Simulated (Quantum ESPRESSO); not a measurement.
Entries from a set of simulations; values are calculated unless marked as measured.

## MgS (Niningerite): modes at Γ and the response to a field

Symmetry: Fm-3m, No. 225, cubic system. Conventional cell: a = 5.132 Å, b = 5.132 Å, c = 5.132 Å, α = 90.00°, β = 90.00°, γ = 90.00°. Mg has 6 S at 2.57 Å nearest. Nearest to S lie 6 Mg at 2.57 Å. Farther neighbours and most contacts between anions are not listed.

```
method                                                                 : DFT LDA, scalar-relativistic, plane waves, PseudoDojo norm-conserving pseudopotentials
program                                                                : Quantum ESPRESSO 7.5
settings of one run                                                    : cutoff 92 Ry, 8×8×8 k-mesh, fixed occupations, response threshold 1.00e-18, field response on, q point (0, 0, 0)
notes                                                                  : These are harmonic frequencies at zero temperature: anharmonic shifts and linewidths and thermal expansion are left out.
space group after relaxation                                           : Fm-3m
volume per atom                                                        : 16.9 Å³
gap on the k-mesh                                                      : 2.65 eV
highest optical zone-centre mode (no LO-TO term)                       : 251.4 cm⁻¹
highest mode moved by the LO-TO term                                   : 403.2 cm⁻¹
mean high-frequency dielectric constant                                : 5.65
largest Born charge in size (third of the trace)                       : 2.31 e
mean static dielectric constant                                        : 14.5
imaginary optical modes at the zone centre (no q mesh in this session) : none
```

At the LDA level the optical modes of MgS (Niningerite) at the zone centre (no LO-TO term) lie at 251 cm⁻¹. Along the directions run, the highest mode that the macroscopic field moves lies at 403 cm⁻¹.

Measured cost of this study's runs, whether or not they are used above (LDA, MgS, 2 atoms), on shared hosts:

| program | run | k-mesh | cutoff | hardware | runs | wall time |
| --- | --- | --- | --- | --- | --- | --- |
| Quantum ESPRESSO's pw.x | SCF | 6×6×6 | 92 Ry | 4 MPI ranks of Arm Neoverse N1 | 1 | 8 s |
| Quantum ESPRESSO's pw.x | cell relaxation | 8×8×8 | 110 Ry | 4 MPI ranks of Arm Neoverse N1 | 1 | 71 s |
| Quantum ESPRESSO's pw.x | SCF | 8×8×8 | 92 Ry | 4 MPI ranks of Arm Neoverse N1 | 10 | 16 to 37 s each |
| Quantum ESPRESSO's ph.x | phonons by linear response | 8×8×8 | 92 Ry | 4 MPI ranks of Arm Neoverse N1 | 10 | 5.2 to 6.5 min each |
| Quantum ESPRESSO's dynmat.x | zone-centre modes, IR and Raman | 8×8×8 | 92 Ry | 1 thread of Arm Neoverse N1 | 3 | 0.52 to 0.55 s each |
| Quantum ESPRESSO's dynmat.x | zone-centre modes, IR and Raman (altered settings) | 8×8×8 | 92 Ry | 1 thread of Arm Neoverse N1 | 1 | 0.54 s |

Each time is that of one step. Some steps read the files of earlier runs, which need not all be listed here.

[Host names and launcher messages were left out of these logs when they were recorded.]

[Logs are printed without paths, hosts, clocks, repeated set-up lines and the standing remarks that a program may print on its own settings, such as how far it seeks lower states.]

[Hosts, paths, dates, database ids (printed as entryN), source tags and the programs' standing remarks are cut or masked in the printed files.]
